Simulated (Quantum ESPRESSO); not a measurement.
# SnAs (Fm-3m): functionals and potentials for phonons, part 2 of 3

How much do the vibrations of SnAs (Fm-3m) move from one level of theory to another?

Quantum ESPRESSO 7.5; DFT LDA, scalar-relativistic, plane waves, PseudoDojo norm-conserving pseudopotentials.

So far. Step 5 (Linear response at Γ): The acoustic modes at Γ come out as far as 2.1 cm⁻¹ from zero, where they should vanish, a small numerical error.

The database entry behind the starting cell differs from later determinations by our own check (an axis about 0.7 % short against later determinations), so it need not match the best structure at ambient conditions.

**6. Zone-centre analysis**

A rigid shift of the crystal must cost nothing, but grids and finite bases break this; the acoustic sum rule is imposed before the matrix is diagonalised again.

The input, dynmat.in:

```
&INPUT
  fildyn = 'g.dyn'
  asr    = 'simple'
  fileig = 'dynmat.eig'
/
```

Command:

```
$ dynmat.x -in dynmat.in > dynmat.out
```

Log:

```text
[banner, memory and clock lines left out]
Program DYNMAT v.7.5

     Reading Dynamical Matrix from file g.dyn
     ...Force constants read
     ...epsilon and Z* not read (not found on file)
     A direction for q was not specified:TO-LO splitting will be absent

     Polarizability (A^3 units)
     multiply by 1.000000 for Clausius-Mossotti correction
         0.000000    0.000000    0.000000
         0.000000    0.000000    0.000000
         0.000000    0.000000    0.000000

     IR activities are in (D/A)^2/amu units

# mode   [cm-1]    [THz]      IR
    1     -0.00   -0.0000    0.0000
    2     -0.00   -0.0000    0.0000
    3      0.00    0.0000    0.0000
    4     95.59    2.8656    0.0000
    5     95.59    2.8656    0.0000
    6     95.59    2.8656    0.0000
```

It took 0.45 s on 1 thread of Arm Neoverse V1, shared host.

Numbers from this step:

```yaml
highest_optical_zone_centre_mode_no_lo_to_term: 95.59 cm⁻¹
lowest_optical_zone_centre_mode: 95.59 cm⁻¹
```

Unit eigenvectors of the mass-weighted matrix after the sum rule; no LO-TO term. The modes at Γ (shares of kinetic energy by element, %):

| mode | frequency (cm⁻¹) | symmetry | Sn % | As % |
| --- | --- | --- | --- | --- |
| 1 | 0.0 | acoustic | 61 | 39 |
| 2 | 0.0 | acoustic | 61 | 39 |
| 3 | 0.0 | acoustic | 61 | 39 |
| 4 | 95.6 | T1u | 39 | 61 |
| 5 | 95.6 | T1u | 39 | 61 |
| 6 | 95.6 | T1u | 39 | 61 |

Displacements in mode 5 (95.6 cm⁻¹), the largest set to 1:
```
Sn1  0.00  0.00 -0.63
As2  0.00  0.00  1.00
```

The rule moves no optical mode by more than 0.1 cm⁻¹.

**7. Relaxing the cell and atoms, PBEsol, PseudoDojo NC**

Each level has its own equilibrium cell, and frequencies belong to that cell.

The potential files change with the level, under the same file names as before.

This step: DFT PBEsol, scalar-relativistic, plane waves, PseudoDojo norm-conserving pseudopotentials (Quantum ESPRESSO 7.5).

The input, relax.in:

```
&CONTROL
  calculation   = 'vc-relax'
  prefix        = 'x'
  outdir        = './tmp'
  pseudo_dir    = './pseudo'
  tprnfor       = .true.
  tstress       = .true.
  forc_conv_thr = 2.0d-05
  etot_conv_thr = 1.0d-07
  nstep         = 40
/
&SYSTEM
  ibrav       = 0
  nat         = 2
  ntyp        = 2
  ecutwfc     = 101
  occupations = 'smearing'
  smearing    = 'mv'
  degauss     = 0.02
/
&ELECTRONS
  conv_thr         = 1.0d-11
  mixing_beta      = 0.7
  electron_maxstep = 100
/
&IONS
/
&CELL
  press_conv_thr = 0.2
/
ATOMIC_SPECIES
 Sn    118.7100  Sn.upf
 As     74.9216  As.upf
CELL_PARAMETERS angstrom
    -2.834167851    0.000000000    2.834167851
     0.000000000    2.834167851    2.834167851
    -2.834167851    2.834167851    0.000000000
ATOMIC_POSITIONS crystal
 Sn     0.000000000   0.000000000   0.000000000
 As     0.500000000   0.500000000   0.500000000
K_POINTS automatic
 12 12 12 0 0 0
```

Command:

```
$ OMP_NUM_THREADS=1 mpirun -n 4 pw.x -nk 4 -in relax.in > relax.out
```

Log:

```text
[banners, grids, parts of the stress and lines that vanish by symmetry left out]
[banner, memory and clock lines left out]
Program PWSCF v.7.5

[...]
kinetic-energy cutoff     =     101.0000  Ry
     charge density cutoff     =     404.0000  Ry
     scf convergence threshold =      1.0E-11
[...]
energy convergence thresh.=      1.0E-07
     force convergence thresh. =      2.0E-05
     press convergence thresh. =      2.0E-01
     Exchange-correlation= PBESOL
                           (   1   4  10   8   0   0   0)
[...]
48 Sym. Ops., with inversion, found
[...]
number of k points=    72  Marzari-Vanderbilt smearing, width (Ry)=  0.0200
[...]
End of self-consistent calculation
[...]
the Fermi energy is    11.7526 ev
!    total energy              =    -369.13997295 Ry
[...]
Exchange-correlation= PBESOL
                           (   1   4  10   8   0   0   0)
[...]
48 Sym. Ops., with inversion, found
[...]
number of k points=    72  Marzari-Vanderbilt smearing, width (Ry)=  0.0200
[...]
c_bands:  1 eigenvalues not converged
     c_bands:  1 eigenvalues not converged
     c_bands:  1 eigenvalues not converged
     c_bands:  1 eigenvalues not converged
[...]
End of self-consistent calculation
[...]
the Fermi energy is    11.3272 ev
!    total energy              =    -369.14045208 Ry
[...]
convergence has been achieved in  10 iterations
[...]
atom    1 type  1   force =    -0.00000000   -0.00000000    0.00000000
     atom    2 type  2   force =     0.00000000    0.00000000   -0.00000000
     Total force =     0.000000     Total SCF correction =     0.000000
[...]
total   stress  (Ry/bohr**3)                   (kbar)     P=        0.00
[...]
XML data file, charge density, pseudopotentials, collected wavefunctions
```

Elapsed: 2.8 min, on 4 MPI ranks.

The steps of the relaxation:

| step | energy less that of the first step (eV) | largest force (eV/Å) | pressure (GPa) | volume (Å³) |
| --- | --- | --- | --- | --- |
| 1 | 0.0000 | 0.0000 | 1.90 | 45.53 |
| 2 | -0.0042 | 0.0000 | 1.12 | 45.97 |
| 3 | -0.0063 | 0.0000 | 0.30 | 46.46 |
| 4 | -0.0065 | 0.0000 | 0.01 | 46.65 |
| 5 | -0.0065 | 0.0000 | 0.00 | 46.65 |
| 6 | -0.0065 | 0.0000 | 0.00 | 46.65 |

| conventional cell, symmetrised | before | after | change |
| --- | --- | --- | --- |
| a (Å) | 5.668 | 5.714 | +0.8 % |
| b (Å) | 5.668 | 5.714 | +0.8 % |
| c (Å) | 5.668 | 5.714 | +0.8 % |
| volume (Å³/atom) | 22.77 | 23.33 | +2.5 % |

The relaxed structure:

```cif
data_structure
_symmetry_space_group_name_H-M 'P 1'
_symmetry_Int_Tables_number 1
_cell_length_a 4.0407
_cell_length_b 4.0407
_cell_length_c 4.0407
_cell_angle_alpha 60.000
_cell_angle_beta 60.000
_cell_angle_gamma 60.000
_cell_volume 46.65
loop_
_atom_site_label
_atom_site_type_symbol
_atom_site_fract_x
_atom_site_fract_y
_atom_site_fract_z
_atom_site_occupancy
Sn1 Sn 0.00000 0.00000 0.00000 1
As2 As 0.50000 0.50000 0.50000 1
```

Numbers from this step:

| Quantity | Value |
| --- | --- |
| volume per atom | 23.33 Å³ |
| pressure | 0 GPa |

The volume changes by +2.5 % from the cell with which this run began.

**8. Ground state, PBEsol, PseudoDojo NC**

The input, scf.in:

```
&CONTROL
  calculation = 'scf'
  prefix      = 'x'
  outdir      = './tmp'
  pseudo_dir  = './pseudo'
  tprnfor     = .true.
  tstress     = .true.
/
&SYSTEM
  ibrav       = 0
  nat         = 2
  ntyp        = 2
  ecutwfc     = 84.0
  occupations = 'smearing'
  smearing    = 'mv'
  degauss     = 0.02
/
&ELECTRONS
  conv_thr         = 1.0d-12
  mixing_beta      = 0.7
  electron_maxstep = 100
/
ATOMIC_SPECIES
 Sn    118.7100  Sn.upf
 As     74.9216  As.upf
CELL_PARAMETERS angstrom
    -2.857211538    0.000000000    2.857211538
     0.000000000    2.857211538    2.857211538
    -2.857211538    2.857211538    0.000000000
ATOMIC_POSITIONS crystal
 Sn     0.000000000   0.000000000   0.000000000
 As     0.500000000   0.500000000   0.500000000
K_POINTS automatic
 12 12 12 0 0 0
```

Command:

```
$ OMP_NUM_THREADS=1 mpirun -n 4 pw.x -nk 4 -in scf.in > scf.out
```

Log:

```text
[banners, grids, parts of the stress and lines that vanish by symmetry left out]
[banner, memory and clock lines left out]
Program PWSCF v.7.5

[...]
kinetic-energy cutoff     =      84.0000  Ry
     charge density cutoff     =     336.0000  Ry
     scf convergence threshold =      1.0E-12
[...]
Exchange-correlation= PBESOL
                           (   1   4  10   8   0   0   0)
[...]
48 Sym. Ops., with inversion, found
[...]
number of k points=    72  Marzari-Vanderbilt smearing, width (Ry)=  0.0200
[...]
End of self-consistent calculation
[...]
the Fermi energy is    11.3272 ev
!    total energy              =    -369.14040682 Ry
[...]
convergence has been achieved in  10 iterations
[...]
atom    1 type  1   force =     0.00000000   -0.00000000    0.00000000
     atom    2 type  2   force =    -0.00000000   -0.00000000    0.00000000
     Total force =     0.000000     Total SCF correction =     0.000000
[...]
total   stress  (Ry/bohr**3)                   (kbar)     P=       -0.03
[...]
XML data file, charge density, pseudopotentials, collected wavefunctions
```

Run time: 28 s. Hardware: 4 MPI ranks.

This step gave:

| Item | Value |
| --- | --- |
| pressure | -0.003000 GPa |

**9. Linear response at Γ, PBEsol, PseudoDojo NC**

It starts from a fresh copy of the ground state of step 8.

The input, ph.in:

```
phonons
&INPUTPH
  prefix       = 'x'
  outdir       = './tmp'
  fildyn       = 'g.dyn'
  tr2_ph       = 1.0d-18
  alpha_mix(1) = 0.4
  nmix_ph      = 8
/
0.000000000000 0.000000000000 0.000000000000
```

Command:

```
$ OMP_NUM_THREADS=1 mpirun -n 4 ph.x -nk 4 -in ph.in > ph.out
```

Log:

```text
[banners, grids, parts of the stress and lines that vanish by symmetry left out]
[banner, memory and clock lines left out]
Program PHONON v.7.5

[...]
Exchange-correlation= PBESOL
                           (   1   4  10   8   0   0   0)
[...]
kinetic-energy cut-off    =      84.0000  Ry
     charge density cut-off    =     336.0000  Ry
     convergence threshold     =      1.0E-18
[...]
Exchange-correlation= PBESOL
                           (   1   4  10   8   0   0   0)
[...]
q = (   0.0000000   0.0000000   0.0000000 )
     49 Sym.Ops. (with q -> -q+G )
     G cutoff =  496.2403  (  32743 G-vectors)     FFT grid: ( 45, 45, 45)
     number of k points=    72  Marzari-Vanderbilt smearing, width (Ry)=  0.0200
[...]
Mode symmetry, O_h (m-3m)  point group:
[...]
Representation #   1 modes #   1   2   3
[...]
End of self-consistent calculation
     Convergence has been achieved
     Representation #   2 modes #   4   5   6
[...]
End of self-consistent calculation
     Convergence has been achieved
[...]
q = (    0.000000000   0.000000000   0.000000000 )
[...]
freq (    1) =      -0.202343 [THz] =      -6.749448 [cm-1]
     freq (    2) =      -0.202343 [THz] =      -6.749448 [cm-1]
     freq (    3) =      -0.202343 [THz] =      -6.749448 [cm-1]
     freq (    4) =       2.828854 [THz] =      94.360403 [cm-1]
     freq (    5) =       2.828854 [THz] =      94.360403 [cm-1]
     freq (    6) =       2.828854 [THz] =      94.360403 [cm-1]
[...]
Mode symmetry, O_h (m-3m)  point group:
     freq (   1-   3) =         -6.7  [cm-1]   --> T_1u G_15  G_4- I
     freq (   4-   6) =         94.4  [cm-1]   --> T_1u G_15  G_4- I
```

The job ended after 9.2 min (4 MPI ranks; 37 min of CPU time).

Read from the output:

```
largest acoustic frequency at the zone centre before the sum rule : -6.75 cm⁻¹
highest optical zone-centre mode (no LO-TO term)                  : 94.36 cm⁻¹
lowest optical zone-centre mode                                   : 94.36 cm⁻¹
```

The acoustic modes at Γ come out as far as 6.8 cm⁻¹ from zero, where they should vanish, a small numerical error.

**10. Modes with the sum rule, PBEsol, PseudoDojo NC**

dynmat.in is that of step 6.

Command:

```
$ dynmat.x -in dynmat.in > dynmat.out
```

Log:

```text
[banner, memory and clock lines left out]
Program DYNMAT v.7.5

     Reading Dynamical Matrix from file g.dyn
     ...Force constants read
     ...epsilon and Z* not read (not found on file)
     A direction for q was not specified:TO-LO splitting will be absent

     Polarizability (A^3 units)
     multiply by 1.000000 for Clausius-Mossotti correction
         0.000000    0.000000    0.000000
         0.000000    0.000000    0.000000
         0.000000    0.000000    0.000000

     IR activities are in (D/A)^2/amu units

# mode   [cm-1]    [THz]      IR
    1     -0.00   -0.0000    0.0000
    2     -0.00   -0.0000    0.0000
    3      0.00    0.0000    0.0000
    4     94.52    2.8335    0.0000
    5     94.52    2.8335    0.0000
    6     94.52    2.8335    0.0000
```

Run time: 0.45 s. Hardware: 1 thread.

Numbers from this step:

| Property | Result |
| --- | --- |
| highest optical zone-centre mode (no LO-TO term) | 94.52 cm⁻¹ |
| lowest optical zone-centre mode | 94.52 cm⁻¹ |

Unit eigenvectors of the mass-weighted matrix after the sum rule; no LO-TO term. Modes at Γ, with each element's share of the kinetic energy:

| mode | frequency (cm⁻¹) | symmetry | Sn % | As % |
| --- | --- | --- | --- | --- |
| 1 | 0.0 | acoustic | 61 | 39 |
| 2 | 0.0 | acoustic | 61 | 39 |
| 3 | 0.0 | acoustic | 61 | 39 |
| 4 | 94.5 | T1u | 39 | 61 |
| 5 | 94.5 | T1u | 39 | 61 |
| 6 | 94.5 | T1u | 39 | 61 |

With PBEsol and PseudoDojo NC the highest optical mode lies at 95 cm⁻¹, -1.1 % from the first level, in a cell 2.5 % larger.

**11. Check by a frozen phonon, PBEsol, PseudoDojo NC**

The atoms are moved along one mode, by 0.015 Å at most in any Cartesian component, and the restoring forces give its frequency without the response code: a check of the response kernel of this functional.

frozen.in, as its differences from scf.in of step 8:

```diff
@@ -6,3 +6,2 @@
   tprnfor     = .true.
-  tstress     = .true.
 /
@@ -18,3 +17,3 @@
 &ELECTRONS
-  conv_thr         = 1.0d-12
+  conv_thr         = 1.0d-11
   mixing_beta      = 0.7
@@ -30,4 +29,4 @@
 ATOMIC_POSITIONS crystal
- Sn     0.000000000   0.000000000   0.000000000
- As     0.500000000   0.500000000   0.500000000
+ Sn     0.001656561  -0.001656561   0.001656561
+ As     0.497375063   0.502624937   0.497375063
 K_POINTS automatic
```

Command:

```
$ OMP_NUM_THREADS=1 mpirun -n 4 pw.x -nk 4 -in frozen.in > frozen.out
```

Log:

```text
[banner, memory and clock lines left out]
Program PWSCF v.7.5

     Message from routine setup:
     using ibrav=0 with symmetry is DISCOURAGED, use correct ibrav instead

     G-vector sticks info

     bravais-lattice index     =            0
     lattice parameter (alat)  =       7.6358  a.u.
     unit-cell volume          =     314.8138 (a.u.)^3
     number of atoms/cell      =            2
     number of atomic types    =            2
     number of electrons       =        29.00
     number of Kohn-Sham states=           19
     kinetic-energy cutoff     =      84.0000  Ry
     charge density cutoff     =     336.0000  Ry
     scf convergence threshold =      1.0E-11
     mixing beta               =       0.7000
     number of iterations used =            8  plain     mixing
     Exchange-correlation= PBESOL
                           (   1   4  10   8   0   0   0)

     celldm(1)=   7.635830  celldm(2)=   0.000000  celldm(3)=   0.000000
     celldm(4)=   0.000000  celldm(5)=   0.000000  celldm(6)=   0.000000

     crystal axes: (cart. coord. in units of alat)
               a(1) = (  -0.707107   0.000000   0.707107 )
               a(2) = (   0.000000   0.707107   0.707107 )
               a(3) = (  -0.707107   0.707107   0.000000 )

     reciprocal axes: (cart. coord. in units 2 pi/alat)
               b(1) = ( -0.707107 -0.707107  0.707107 )
               b(2) = (  0.707107  0.707107  0.707107 )
               b(3) = ( -0.707107  0.707107 -0.707107 )

     PseudoPot. # 1 for Sn read from file:
     ./pseudo/Sn.upf
     Pseudo is Norm-conserving + core correction, Zval = 14.0
     Using radial grid of 1628 points,  6 beta functions with:
                l(1) =   0
                l(2) =   0
                l(3) =   1
                l(4) =   1
                l(5) =   2
                l(6) =   2

     PseudoPot. # 2 for As read from file:
     ./pseudo/As.upf
     Pseudo is Norm-conserving + core correction, Zval = 15.0
     Using radial grid of 1342 points,  6 beta functions with:
                l(1) =   0
                l(2) =   0
                l(3) =   1
                l(4) =   1
                l(5) =   2
                l(6) =   2

     atomic species   valence    mass     pseudopotential
     Sn               14.00   118.71000     Sn( 1.00)
     As               15.00    74.92160     As( 1.00)

      8 Sym. Ops. (no inversion) found

   Cartesian axes

     site n.     atom                  positions (alat units)
         1        Sn     tau(   1) = (  -0.0023427   0.0000000   0.0000000  )
         2        As     tau(   2) = (  -0.7033946   0.7071068   0.7071068  )

     number of k points=   163  Marzari-Vanderbilt smearing, width (Ry)=  0.0200

     Number of k-points >= 100: set verbosity='high' to print them.

     Dense  grid:    32743 G-vectors     FFT dimensions: (  45,  45,  45)

     Initial potential from superposition of free atoms

     starting charge      28.9984, renormalised to      29.0000
     Starting wfcs are   18 randomized atomic wfcs +    1 random wfcs

     per-process dynamical memory:    75.0 Mb

     Self-consistent Calculation

     iteration #  1     ecut=    84.00 Ry     beta= 0.70
     Davidson diagonalization with overlap
     ethr =  1.00E-02,  avg # of iterations =  3.3

     Threshold (ethr) on eigenvalues was too large:
     Diagonalizing with lowered threshold

     Davidson diagonalization with overlap
     ethr =  9.16E-05,  avg # of iterations =  4.1

     total energy              =    -369.13233634 Ry
     estimated scf accuracy    <       0.02630277 Ry

     iteration #  2     ecut=    84.00 Ry     beta= 0.70
     Davidson diagonalization with overlap
     ethr =  9.07E-05,  avg # of iterations =  2.1

     total energy              =    -369.13856268 Ry
     estimated scf accuracy    <       0.00760849 Ry

     iteration #  3     ecut=    84.00 Ry     beta= 0.70
     Davidson diagonalization with overlap
     ethr =  2.62E-05,  avg # of iterations =  2.0

     total energy              =    -369.14034730 Ry
     estimated scf accuracy    <       0.00019342 Ry

     iteration #  4     ecut=    84.00 Ry     beta= 0.70
     Davidson diagonalization with overlap
     ethr =  6.67E-07,  avg # of iterations =  2.4

     total energy              =    -369.14037207 Ry
     estimated scf accuracy    <       0.00000589 Ry

     iteration #  5     ecut=    84.00 Ry     beta= 0.70
     Davidson diagonalization with overlap
     ethr =  2.03E-08,  avg # of iterations =  2.2

     total energy              =    -369.14037340 Ry
     estimated scf accuracy    <       0.00000032 Ry

     iteration #  6     ecut=    84.00 Ry     beta= 0.70
     Davidson diagonalization with overlap
     ethr =  1.09E-09,  avg # of iterations =  2.4

     total energy              =    -369.14037345 Ry
     estimated scf accuracy    <       0.00000003 Ry

     iteration #  7     ecut=    84.00 Ry     beta= 0.70
     Davidson diagonalization with overlap
     ethr =  9.53E-11,  avg # of iterations =  2.1

     total energy              =    -369.14037346 Ry
     estimated scf accuracy    <          5.2E-10 Ry

     iteration #  8     ecut=    84.00 Ry     beta= 0.70
     Davidson diagonalization with overlap
     ethr =  1.80E-12,  avg # of iterations =  3.2

     total energy              =    -369.14037346 Ry
     estimated scf accuracy    <          3.4E-10 Ry

     iteration #  9     ecut=    84.00 Ry     beta= 0.70
     Davidson diagonalization with overlap
     ethr =  1.18E-12,  avg # of iterations =  2.0

     total energy              =    -369.14037346 Ry
     estimated scf accuracy    <          1.4E-11 Ry

     iteration # 10     ecut=    84.00 Ry     beta= 0.70
     Davidson diagonalization with overlap
     ethr =  1.00E-13,  avg # of iterations =  1.5

     End of self-consistent calculation

     Number of k-points >= 100: set verbosity='high' to print the bands.

     the Fermi energy is    11.3272 ev

!    total energy              =    -369.14037346 Ry
     estimated scf accuracy    <          9.6E-13 Ry
     smearing contrib. (-TS)   =       0.00040743 Ry
     internal energy E=F+TS    =    -369.14078089 Ry

     The total energy is F=E-TS. E is the sum of the following terms:
     one-electron contribution =    -150.33807505 Ry
     hartree contribution      =      93.01476971 Ry
     xc contribution           =     -90.69350418 Ry
     ewald contribution        =    -221.12397137 Ry

     convergence has been achieved in  10 iterations

     Forces acting on atoms (cartesian axes, Ry/au):

     atom    1 type  1   force =     0.00145211   -0.00000000    0.00000000
     atom    2 type  2   force =    -0.00145211    0.00000000   -0.00000000

     Total force =     0.002054     Total SCF correction =     0.000001

     XML data file, charge density, pseudopotentials, collected wavefunctions
```

Run time: 60 s. Hardware: 4 MPI ranks; 4 min of CPU time.

Read from the output:

```yaml
frequency_from_the_forces: 95 cm⁻¹
frequency_from_linear_response: 94.5 cm⁻¹
```

The forces give 95.0 cm⁻¹ against 94.5 cm⁻¹ from linear response after the sum rule.

[end of part 2 of 3]

[Host names and launcher messages were left out of these logs when they were recorded.]

[Logs are printed without paths, hosts, clocks, repeated set-up lines and the standing remarks that a program may print on its own settings, such as how far it seeks lower states.]

[Hosts, paths, dates, database ids (printed as entryN), source tags and the programs' standing remarks are cut or masked in the printed files.]
